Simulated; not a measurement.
# The (100) face of wurtzite ZnO (20-atom slab): surface electronic structure, part 2 of 3

Wanted: the bands by layer, the work function or ionisation potential, and valence spectra of the (100) face of wurtzite ZnO (20-atom slab).

What experiments report for this system:
- Work function, pristine mixed-terminated surface: 4.5 eV (laser photoelectron spectroscopy, secondary electron cutoff; hydrothermal single crystal, sputtered and annealed in UHV; Freshly annealed surface; illumination lowers the work function by a few 10 meV). “Local Aspects of Hydrogen-Induced Metallization of the ZnO(10\mathbf\overline10) Surface”, 2015, arxiv:1502.04869.
- Band energy, valence band maximum against Fermi level, without pump: -3.2 eV (photoelectron spectroscopy; n-type single crystal, Ar sputtered and annealed in ultrahigh vacuum; 100 K; referenced to the Fermi level of an n-doped sample, so it depends on doping and surface band bending; not the band gap). “Ultrafast generation and decay of a surface metal”, 2021, pmc:7881126.

DFT, PBEsol, plane-wave PAW, scalar-relativistic; PAW set soft_1.

So far: Starting point; Relaxing the atoms.

**2. Relaxing the atoms (continued)**

The steps of the relaxation:

| step | energy less that of the first step (eV) | largest force component (eV/Å) |
| --- | --- | --- |
| 1 | 0.0000 | 1.3623 |
| 2 | -0.4816 | 0.8603 |
| 3 | -0.7444 | 0.6088 |
| 4 | -0.7845 | 0.0950 |
| 5 | -0.7846 | 0.1156 |
| 6 | -0.7882 | 0.0079 |

Forces are held to the 4 operations that the run works with; a distortion that breaks them can't arise in this run.

The atoms that moved most (Å):

| atom | dx | dy | dz | length |
| --- | --- | --- | --- | --- |
| Zn1 | 0.000 | -0.219 | -0.395 | 0.452 |
| Zn19 | 0.000 | -0.219 | 0.395 | 0.452 |
| O2 | 0.000 | -0.059 | -0.061 | 0.085 |
| O20 | 0.000 | -0.059 | 0.061 | 0.085 |
| Zn6 | 0.000 | -0.035 | -0.076 | 0.083 |
| Zn15 | 0.000 | -0.035 | 0.076 | 0.083 |
| Zn18 | 0.000 | -0.020 | -0.065 | 0.068 |
| Zn3 | 0.000 | -0.020 | 0.065 | 0.068 |

A gap read on the k-mesh alone can miss the band edges.

This step gave:

- free energy: -38419.1985 eV
- Fermi energy: 1.609 eV
- symmetry operations: 4
- gap on the k-mesh: 0.8008 eV
- ionisation potential, upper face: 5.809 eV
- upper vacuum level less the lowest empty level (Kohn–Sham affinity): 5.009 eV
- ionisation potential, lower face: 5.809 eV

The relaxation ends 39 meV an atom lower, with a largest force component of 0.0079 eV/Å on the free atoms.

**3. Bands by layer**

This is the main run. States are solved along the surface zone's path and weighed by where they lie along the normal, since photoemission sees the top layers.

input.yaml

```yaml
crystal:
  lattice:
    - [3.249308, 0.0, 0.0]
    - [0.0, 5.205709, 0.0]
    - [0.0, 0.0, 26.1939275151]
  atoms:
    - { symbol: Zn, position: [0.25, -0.0420703079, 0.7176785229] }
    - { symbol: O, position: [0.25, 0.6097166782, 0.7304403457] }
    - { symbol: Zn, position: [0.75, 0.4960705083, 0.6994478803] }
    - { symbol: O, position: [0.75, 0.1174123132, 0.6955818223] }
    - { symbol: O, position: [0.75, 0.6167026745, 0.6246717968] }
    - { symbol: Zn, position: [0.75, -0.0067108671, 0.6224463186] }
    - { symbol: Zn, position: [0.25, 0.5, 0.589524034] }
    - { symbol: O, position: [0.25, 0.12099, 0.589524034] }
    - { symbol: Zn, position: [0.25, 0.0, 0.517904807] }
    - { symbol: O, position: [0.25, 0.62099, 0.517904807] }
    - { symbol: Zn, position: [0.75, 0.5, 0.482095193] }
    - { symbol: O, position: [0.75, 0.12099, 0.482095193] }
    - { symbol: Zn, position: [0.75, 0.0, 0.410475966] }
    - { symbol: O, position: [0.75, 0.62099, 0.410475966] }
    - { symbol: Zn, position: [0.25, 0.4932891329, 0.3775536814] }
    - { symbol: O, position: [0.25, 0.1167026745, 0.3753282032] }
    - { symbol: O, position: [0.25, 0.6174123132, 0.3044181777] }
    - { symbol: Zn, position: [0.25, -0.0039294917, 0.3005521197] }
    - { symbol: Zn, position: [0.75, 0.4579296921, 0.2823214771] }
    - { symbol: O, position: [0.75, 0.1097166782, 0.2695596543] }
kpoints:
  mp_grid: { grid: [8, 6, 1] }
scf:
  occupations: { method: fermi_dirac, width: 0.02 }
  n_extra_bands: 16
hamiltonian:
  xc: pbesol
  pseudopotentials: { kind: paw, paw: { folder: soft_1 }, xc_functional: pbe }
output:
  forces: true
  write_potential: true
  volumetric_format: []
  dos:
    projected:
      site_lists:
        layer_1: [0, 1]
        layer_2: [2, 3]
        layer_3: [5, 4]
        middle: [8, 9, 10, 11]
        other_layers: [6, 7, 12, 13, 14, 15, 16, 17, 18, 19]
    de: 0.05
    e_range: [-30, 12]
    method: { smearing: { sigma: 0.12, scheme: gaussian } }
  eigenstates:
    kpoints:
      - [0.5, 0.0, 0.0]
      - [0.45833333, 0.0, 0.0]
      - [0.41666667, 0.0, 0.0]
      - [0.375, 0.0, 0.0]
      - [0.33333333, 0.0, 0.0]
      - [0.29166667, 0.0, 0.0]
      # [... 28 more points ...]
      - [0.5, 0.16666667, 0.0]
      - [0.5, 0.08333333, 0.0]
    e_range: [-8.0, 6.0]
    unfold:
      supercell_matrix: [[1, 0, 0], [0, 1, 0], [0, 0, 1]]
      layers:
        axis: 3
        edges: [0.127665, 0.339873, 0.431618, 0.568382, 0.662058, 0.883146]
```

Started as:

```sh
$ dft run input.yaml --threads 4 --pin off --max-ram 11264MiB --backend cpu --events-out ev --progress --plain --runs-dir out
```

Numbers of over 12 decimals in the logs are rounded to 6 here.

What it wrote:

```text
[...]
Crystal: 20 atoms, lattice volume = 443.069 Å³
Basis set: ecut = 420 eV, 8705 PW (Γ), exchange–correlation on 48×72×360 points (8 copies of the dense FFT grid, shifted against one another)
Bands: 106, of which v1, the nominal top of the filled ones, is band 90 counted from 1 (89 counted from 0)
Symmetry: 4 space group operations
[...]
k-points: 20 of 48 (time reversal used)
[...]
SCF iter   1: F=—  HF=-38434.135314 eV  |F-HF|=—  |Δ(HF+E_count)|=         —  Δρ=1.04e-1  dr2=5.39e1  ethr=3.10e-3  ⟨swp⟩=8.1  Hψ=10866  notcnv=0  defer=22
[...]
SCF iter  13: F=-38419.202748 eV  HF=-38419.202748 eV  |F-HF|=1.20e-8  |Δ(HF+E_count)|=   4.93e-8  Δρ=3.52e-6  dr2=3.82e-8  ethr=5.56e-11  ⟨swp⟩=21.7  Hψ=21750  notcnv=0
SCF 1 converged in 13 iterations: F = -38419.202748 eV  dr2 = 3.82e-8
[...]
NSCF: frozen V_eff on 36 k-points
[...]
SCF converged after 13 iterations
Free energy (F): -38419.202748 eV
[...]
Internal energy: -38419.202748 eV  (E = F + TS)
E sigma→0 (E₀):  -38419.202748 eV
Fermi energy:    1.607614 eV
[...]
--- Forces (eV/Å), atoms counted from 1 ---
  atom   1  Zn     0.00000000    -0.00306910     0.00123194
  atom   2  O     -0.00000000     0.00475565    -0.00320193
  atom   3  Zn     0.00000000    -0.00182181     0.00303189
  atom   4  O     -0.00000000    -0.00034171    -0.00906686
  atom   5  O      0.00000000     0.00119051     0.00329433
  atom   6  Zn     0.00000000    -0.00080934     0.00365085
  atom   7  Zn     0.00000000     0.08523362     0.08798700
  atom   8  O      0.00000000    -0.07941494    -0.11226887
  atom   9  Zn     0.00000000     0.04548077    -0.11851874
  atom  10  O      0.00000000    -0.05121792    -0.11273557
  atom  11  Zn     0.00000000     0.04548077     0.11851874
  atom  12  O      0.00000000    -0.05121792     0.11273557
  atom  13  Zn     0.00000000     0.08523362    -0.08798700
  atom  14  O      0.00000000    -0.07941494     0.11226887
  atom  15  Zn     0.00000000    -0.00080934    -0.00365085
  atom  16  O      0.00000000     0.00119051    -0.00329433
  atom  17  O     -0.00000000    -0.00034171     0.00906686
  atom  18  Zn     0.00000000    -0.00182181    -0.00303189
  atom  19  Zn     0.00000000    -0.00306910    -0.00123194
  atom  20  O     -0.00000000     0.00475565     0.00320193
  max |Σ_I F_I| component: 2.85e-5 eV/Å
--- Band table (eV; the first three rows and the last of 20) ---
  k-point 0: bands = [... 86 lower, 0.8905, 0.9181, 1.1868, 1.2031, 2.0037, 2.7516, 3.6757, 4.6738, ... 12 higher]
  k-point 1: bands = [... 86 lower, 0.8446, 0.8448, 1.1127, 1.1316, 2.5208, 3.1012, 3.8909, 4.7825, ... 12 higher]
  k-point 2: bands = [... 86 lower, 0.8519, 0.8529, 0.9364, 0.9588, 3.4480, 3.8755, 4.4636, 5.1127, ... 12 higher]
  k-point 19: bands = [... 86 lower, -0.3085, -0.3085, 0.1896, 0.1896, 6.2081, 6.2081, 6.6832, 6.6832, ... 12 higher]
```

Run time: 57 s. Hardware: 4 threads of Intel Xeon 6975P-C (Granite Rapids), shared host; peak memory 2.2 GiB.

Numbers from this step:

* free energy: -38419.2027 eV
* Fermi energy: 1.608 eV
* gap on the k-mesh: 0.8006 eV
* zero of energy: valence-band maximum
* share of occupied states in no projected shell: 0.0095 of the occupied states in the window
* ionisation potential, upper face: 5.814 eV
* upper vacuum level less the lowest empty level (Kohn–Sham affinity): 5.013 eV
* ionisation potential, lower face: 5.814 eV

A(k,E), total over k along the path and E. Zero: valence-band maximum.

Ten even steps from '0' (0.0 eV⁻¹) to '9' (25.0 eV⁻¹), each cell a mean:
```
2100000011111111111111111111123332112
1200000000001111121111111113321111111
0011000000000001111111121210000000000
0000100000000000011111111000000000000
0000010000000000001111000000000000000
0000000000000000000000000000000000000
0000000000000000000000000000000000000
0000000000000000000000000000000000000
0000000000000000000000000000000000000
0000000000000000000000000000000000000
0000001233444333222221110000000000000
2223333322333333443333321111111111222
3323222322222223346555666777666554333
1122332111121222321222321222334443111
3332222232211111122223344321100113433
4433322221211112211111112333221122234
5555544433334442222222222345566666655
8999999899988888999999998899988888888
8888998887777776554555555667788888998
8899999999999999999999989998876667788
3333333444444456666665665556555655333
0000000000000000000000000000000000000
```
Columns: k along the path (Å⁻¹) from 0 to 3.14 (not evenly spaced); rows upwards: E (eV) from -7.30 to 5.98.

A(k,E), top over k along the path and E. Zero: valence-band maximum.

Values in eV⁻¹, 12 rows by 16 columns, each cell a mean:
```
1.00 0.31 0.22 0.41 0.65 0.79 0.88 1.04 0.92 0.87 0.73 0.93 1.30 1.37 1.09 1.21
0.34 0.82 0.42 0.31 0.22 0.21 0.32 0.70 0.79 0.82 1.14 0.69 0.16 0.13 0.25 0.15
0.01 0.08 0.50 0.40 0.30 0.22 0.34 0.59 0.76 0.42 0.05 0.02 0.01 0.01 0.01 0.01
0.01 0.01 0.06 0.34 0.41 0.38 0.41 0.16 0.03 0.02 0.02 0.01 0.01 0.01 0.01 0.01
0.02 0.02 0.02 0.04 0.20 0.34 0.13 0.04 0.03 0.03 0.02 0.02 0.02 0.02 0.02 0.02
0.08 0.17 0.50 1.17 1.84 1.96 1.63 1.20 1.24 0.76 0.49 0.13 0.07 0.06 0.07 0.08
1.69 1.78 1.76 1.36 0.89 0.84 1.19 1.83 2.03 2.19 2.15 2.44 2.28 2.17 1.78 1.78
1.31 1.33 1.19 1.04 1.23 1.16 1.18 1.31 1.19 1.54 1.44 1.21 1.20 1.31 1.68 1.36
2.15 1.96 1.66 1.27 0.88 0.85 1.13 1.06 0.95 0.95 1.41 1.85 1.79 1.62 1.60 2.04
3.95 4.05 4.14 4.11 4.02 3.92 3.43 3.13 3.10 3.14 3.04 3.36 3.35 3.12 3.68 3.98
3.72 3.82 3.89 3.77 3.45 3.51 3.61 3.58 3.54 3.49 3.62 3.93 4.04 4.12 3.89 3.76
1.02 1.04 1.12 1.26 1.52 1.65 1.82 1.85 1.97 1.79 1.67 1.64 1.70 1.63 1.27 1.04
```
Columns: k along the path (Å⁻¹) from 0 to 3.14 (not evenly spaced); rows upwards: E (eV) from -7.30 to 5.98.

A(k,E), middle over k along the path and E. Zero: valence-band maximum.

Ten even steps from '_' (0.0 eV⁻¹) to '@' (6.6 eV⁻¹), each cell a mean:
```
....____________....______________________................::------::......
__..____________________..__..__................__....--::..............__
____..________________________............____....::..____________________
______..__________________________..............__________________________
____________________________________......________________________________
__________________________________________________________________________
__________________________________________________________________________
__________________________________________________________________________
__________________________________________________________________________
__________________________________________________________________________
______________......::::::::......________________________________________
__....::::::::..::::::----------------------::....________________________
==--::::::::::----::::::::::::----==**++====++++********++++++========--==
____..::::::::................::--::__....::::..........::--======::______
------::::::::::::..............__..::::::::::----::::......__....--==----
----::::::::....................::................::::::....__........----
------==------::::::::::::::--....................::------============----
##%%%%%%%%%%%%%%%%%%@@%%%%%%%%%%%%@@@@@@@@@@@@@@@@%%%%@@@@@@%%@@@@%%%%####
****########****++++====++====--::::::::::::::::::----========++++**####**
##########%%%%@@@@@@@@@@@@@@@@%%@@@@%%%%%%%%%%%%%%%%%%####++++++++****####
::::::::::::::::::::::::::::--======++++====++================++====--::::
__________________________________________________________________________
```
Columns: k along the path (Å⁻¹) from 0 to 3.14 (not evenly spaced); rows upwards: E (eV) from -7.30 to 5.98.

Peaks of A(k,E) at the labelled points: for each region the eleven nearest the zero at most, each over 6 % of that point's highest, and the highest may be left out; weight and spread sum the levels within three half widths or 0.3 eV, so near peaks share levels. Peaks of the spectral function, the first 40 of 132 rows:

| point | weight on | E (eV) | A (1/eV) | weight near the peak | rms spread of levels (eV) |
| --- | --- | --- | --- | --- | --- |
| X | total | -3.42 | 15.92 | 6 | 0.148 |
| X | total | -3.2 | 17.71 | 8 | 0.152 |
| X | total | -3.1 | 19.01 | 6 | 0.079 |
| X | total | -3.02 | 16.81 | 6 | 0.079 |
| X | total | -2.64 | 13.42 | 2 | 0 |
| X | total | -2.16 | 13.37 | 2 | 0 |
| X | total | -1.7 | 16.35 | 4 | 0.048 |
| X | total | -1.62 | 16.57 | 6 | 0.13 |
| X | total | -1.4 | 14.37 | 6 | 0.201 |
| X | total | -1.12 | 14.16 | 6 | 0.2 |
| X | total | -0.9 | 13.41 | 4 | 0.107 |
| X | top | -3.56 | 3.238 | 0.974 | 0.071 |
| X | top | -3.42 | 4.266 | 1.377 | 0.139 |
| X | top | -3.2 | 3.43 | 1.548 | 0.158 |
| X | top | -3.1 | 3.014 | 0.974 | 0.08 |
| X | top | -3.02 | 2.463 | 0.974 | 0.08 |
| X | top | -2.64 | 1.994 | 0.287 | 0 |
| X | top | -2.16 | 5.771 | 0.896 | 0 |
| X | top | -1.7 | 2.723 | 0.438 | 0.027 |
| X | top | -1.4 | 1.22 | 0.616 | 0.153 |
| X | top | -1.12 | 3.136 | 1.53 | 0.156 |
| X | top | -0.9 | 6.094 | 1.381 | 0.099 |
| X | middle | -3.9 | 3.231 | 1.194 | 0.134 |
| X | middle | -3.56 | 3.485 | 0.678 | 0.066 |
| X | middle | -3.42 | 2.097 | 1.311 | 0.165 |
| X | middle | -3.2 | 4.996 | 1.741 | 0.127 |
| X | middle | -3.1 | 4.109 | 1.535 | 0.084 |
| X | middle | -3 | 4.193 | 1.535 | 0.084 |
| X | middle | -2.64 | 3.414 | 0.517 | 0 |
| X | middle | -2.16 | 0.793 | 0.098 | 0 |
| X | middle | -1.62 | 6.54 | 1.854 | 0.112 |
| X | middle | -1.4 | 5.361 | 1.991 | 0.16 |
| X | middle | -1.12 | 1.674 | 1.035 | 0.135 |
| Γ | total | -1.74 | 8.963 | 4 | 0.135 |
| Γ | total | -1.58 | 8.067 | 4 | 0.205 |
| Γ | total | -1.24 | 12.71 | 4 | 0.11 |
| Γ | total | -1.02 | 8.55 | 5 | 0.161 |
| Γ | total | -0.88 | 8.689 | 4 | 0.142 |
| Γ | total | -0.66 | 11.95 | 6 | 0.17 |
| Γ | total | -0.54 | 10.56 | 7 | 0.151 |

The DOS has structure finer than the step of the table below, so its rows give means over 1 eV, whole bins alone (the curve runs from -20.2 to 7.23 eV). Peaks (eV: height): total -17.4: 19.1, -5.7: 60.4, -4.7: 57.6, -1.4: 22.7; Zn 3d -5.7: 45.6, -4.7: 54.8; O 2p -6.4: 11.8, -5.8: 13.7, -1.4: 17.0; Zn 4s -6.4: 2.54, 4.4: 2.90, 5.5: 3.26, 6.9: 2.45; Zn 4p* 5.5: 4.30.

* holds the states left over by the projection beside any projected weight of its own. DOS against E, zero at the valence-band maximum; means over each step; values in states/eV/cell:

| E (eV) | total | Zn 3d | O 2p | Zn 4s | Zn 4p* | O 2s |
| --- | --- | --- | --- | --- | --- | --- |
| -19 | 0.0252 | 3.2e-4 | 2.8e-5 | 0.00613 | 0 | 0.0186 |
| -18 | 11.0 | 0.375 | 0.0151 | 1.19 | 0 | 9.32 |
| -17 | 9.01 | 0.415 | 0.0332 | 0.462 | 0 | 8.06 |
| -16 | 0.0113 | 5.8e-4 | 8.6e-5 | 4.2e-4 | 0 | 0.0102 |
| -15 | 0 | 0 | 0 | 0 | 0 | 0 |
| -14 | 0 | 0 | 0 | 0 | 0 | 0 |
| -13 | 0 | 0 | 0 | 0 | 0 | 0 |
| -12 | 0 | 0 | 0 | 0 | 0 | 0 |
| -11 | 0 | 0 | 0 | 0 | 0 | 0 |
| -10 | 0 | 0 | 0 | 0 | 0 | 0 |
| -9 | 0 | 0 | 0 | 0 | 0 | 0 |
| -8 | 0 | 0 | 0 | 0 | 0 | 0 |
| -7 | 4.73 | 2.70 | 1.65 | 0.331 | 0.0248 | 0.0174 |
| -6 | 41.9 | 29.0 | 11.2 | 1.38 | 0.189 | 0.100 |
| -5 | 42.0 | 37.2 | 4.09 | 0.486 | 0.122 | 0.133 |
| -4 | 22.7 | 17.3 | 3.94 | 0.885 | 0.160 | 0.413 |
| -3 | 12.4 | 4.76 | 6.30 | 0.609 | 0.331 | 0.356 |
| -2 | 16.9 | 4.12 | 11.7 | 0.366 | 0.497 | 0.204 |
| -1 | 16.4 | 3.29 | 12.6 | 0.140 | 0.342 | 0.0683 |
| 0 | 2.91 | 0.550 | 2.29 | 0.0166 | 0.0447 | 0.00563 |
| 1 | 0.182 | 0.00363 | 0.0411 | 0.0981 | 0.00382 | 0.0357 |
| 2 | 0.707 | 0.0107 | 0.178 | 0.383 | 0.0218 | 0.114 |
| 3 | 1.80 | 0.0154 | 0.434 | 1.02 | 0.103 | 0.222 |
| 4 | 3.42 | 0.0162 | 0.665 | 1.91 | 0.557 | 0.271 |
| 5 | 5.63 | 0.0205 | 0.703 | 2.35 | 2.32 | 0.228 |
| 6 | 6.65 | 0.0272 | 0.659 | 2.16 | 3.64 | 0.160 |

Simulated valence spectra by photon energy, shown to 13 eV, since a deeper line would dwarf them at some energies; the 100 % can be that line's tail at the edge; this run's widths, added to any smearing of the DOS itself: Gaussian 0.2 eV, Lorentzian 0.1 eV. The intensity by binding energy, zero at the valence-band maximum; values in % of the maximum within 13 eV:

| binding energy (eV) | 21.2 eV | 40.8 eV | 1486.7 eV | 8047.8 eV |
| --- | --- | --- | --- | --- |
| -1 | 0.752 | 0.591 | 0.170 | 0.234 |
| 0 | 9.01 | 7.54 | 1.03 | 1.15 |
| 1 | 80.8 | 59.3 | 8.80 | 11.5 |
| 2 | 66.3 | 46.2 | 10.5 | 18.7 |
| 3 | 36.9 | 28.1 | 11.0 | 22.2 |
| 4 | 37.2 | 36.8 | 32.9 | 51.6 |
| 5 | 48.6 | 65.5 | 73.5 | 72.7 |
| 6 | 75.3 | 68.1 | 58.5 | 70.8 |
| 7 | 4.59 | 4.49 | 2.82 | 4.36 |
| 8 | 0.698 | 0.677 | 0.528 | 0.723 |
| 9 | 0.337 | 0.328 | 0.262 | 0.376 |
| 10 | 0.207 | 0.203 | 0.165 | 0.262 |
| 11 | 0.142 | 0.143 | 0.119 | 0.223 |
| 12 | - | 0.111 | 0.0974 | 0.225 |

Maxima picked by a test of local sharpness, so broad peaks and shoulders can be missing; peaks within 0.45 eV of a curve's cut are left out. Valence peaks, by row:

| photon energy (eV) | binding energy (eV) | height (% of the maximum within 13 eV) | main shell | its share (%) |
| --- | --- | --- | --- | --- |
| 21.2 | 6.346 | 74.17 | O 2p | 80.8 |
| 21.2 | 5.696 | 100 | O 2p | 70.46 |
| 21.2 | 4.646 | 47.02 | Zn 3d | 67.99 |
| 21.2 | 3.846 | 40.48 | O 2p | 78.24 |
| 21.2 | 3.346 | 40.71 | O 2p | 87.61 |
| 21.2 | 2.196 | 66.97 | O 2p | 95.1 |
| 21.2 | 1.446 | 95.84 | O 2p | 96.34 |
| 40.8 | 17.95 | 13.15 | O 2s | 92.33 |
| 40.8 | 17.4 | 12.17 | O 2s | 93.44 |
| 40.8 | 16.85 | 17.53 | O 2s | 91.22 |
| 40.8 | 6.396 | 65.29 | O 2p | 56.44 |
| 40.8 | 5.696 | 100 | Zn 3d | 56.63 |
| 40.8 | 4.996 | 65.99 | Zn 3d | 72.85 |
| 40.8 | 4.696 | 64.31 | Zn 3d | 82.51 |
| 40.8 | 3.896 | 37.16 | O 2p | 51.34 |
| 40.8 | 3.396 | 33.58 | O 2p | 69.76 |
| 40.8 | 2.146 | 46.72 | O 2p | 87.61 |
| 40.8 | 1.446 | 63.75 | O 2p | 90.64 |
| 40.8 | 0.9455 | 60.57 | O 2p | 92.6 |
| 1487 | 17.45 | 33.26 | O 2s | 93.42 |
| 1487 | 16.85 | 21.95 | O 2s | 92.32 |
| 1487 | 5.696 | 88.98 | Zn 3d | 97.22 |
| 1487 | 4.646 | 100 | Zn 3d | 98.63 |
| 1487 | 2.646 | 12.21 | Zn 3d | 81.54 |
| 1487 | 1.546 | 12.31 | Zn 3d | 81.19 |
| 8048 | 17.5 | 194.3 | O 2s | 90.65 |
| 8048 | 16.85 | 117.1 | O 2s | 90.02 |
| 8048 | 6.296 | 75.74 | Zn 4s | 49.43 |
| 8048 | 5.696 | 93.39 | Zn 3d | 80.3 |
| 8048 | 4.646 | 100 | Zn 3d | 87.35 |
| 8048 | 3.946 | 51.78 | Zn 3d | 47.68 |
| 8048 | 2.646 | 24.33 | Zn 4s | 41.97 |
| 8048 | 1.796 | 19.04 | Zn 3d | 41.38 |

The planar mean, electrostatic potential oscillates, so the rows of the table below give means over windows of 2.76 Å about each position, cut where the curve ends. Its maxima inside the range that stand out by 2 % of the span (Å: eV): 8.9: 2.69, 11.6: 2.20, 14.6: 2.20, 17.3: 2.69. Its minima: 7.6: -13.2, 10.3: -10.0, 13.1: -9.15, 15.9: -10.0, 18.6: -13.2.

From the valence-band maximum. Table of planar mean, electrostatic potential by z; means over each step:

| z (Å) | planar mean, electrostatic potential (eV) |
| --- | --- |
| 1.38 | 5.81 |
| 4.14 | 5.80 |
| 6.90 | -3.40 |
| 9.66 | -4.71 |
| 12.42 | -4.75 |
| 15.18 | -4.94 |
| 17.94 | -5.38 |
| 20.70 | 4.61 |
| 23.46 | 5.81 |

[end of part 2 of 3]

[Logs are printed without paths, hosts, clocks, repeated set-up lines and the standing remarks that a program may print on its own settings, such as how far it seeks lower states.]

[Hosts, paths, dates, database ids (printed as entryN), source tags and the programs' standing remarks are cut or masked in the printed files.]

[Maps of the electrostatic potential energy from the program leave out the sawtooth potential of an applied field or a dipole correction, so their vacuum need not be flat; work functions include it.]
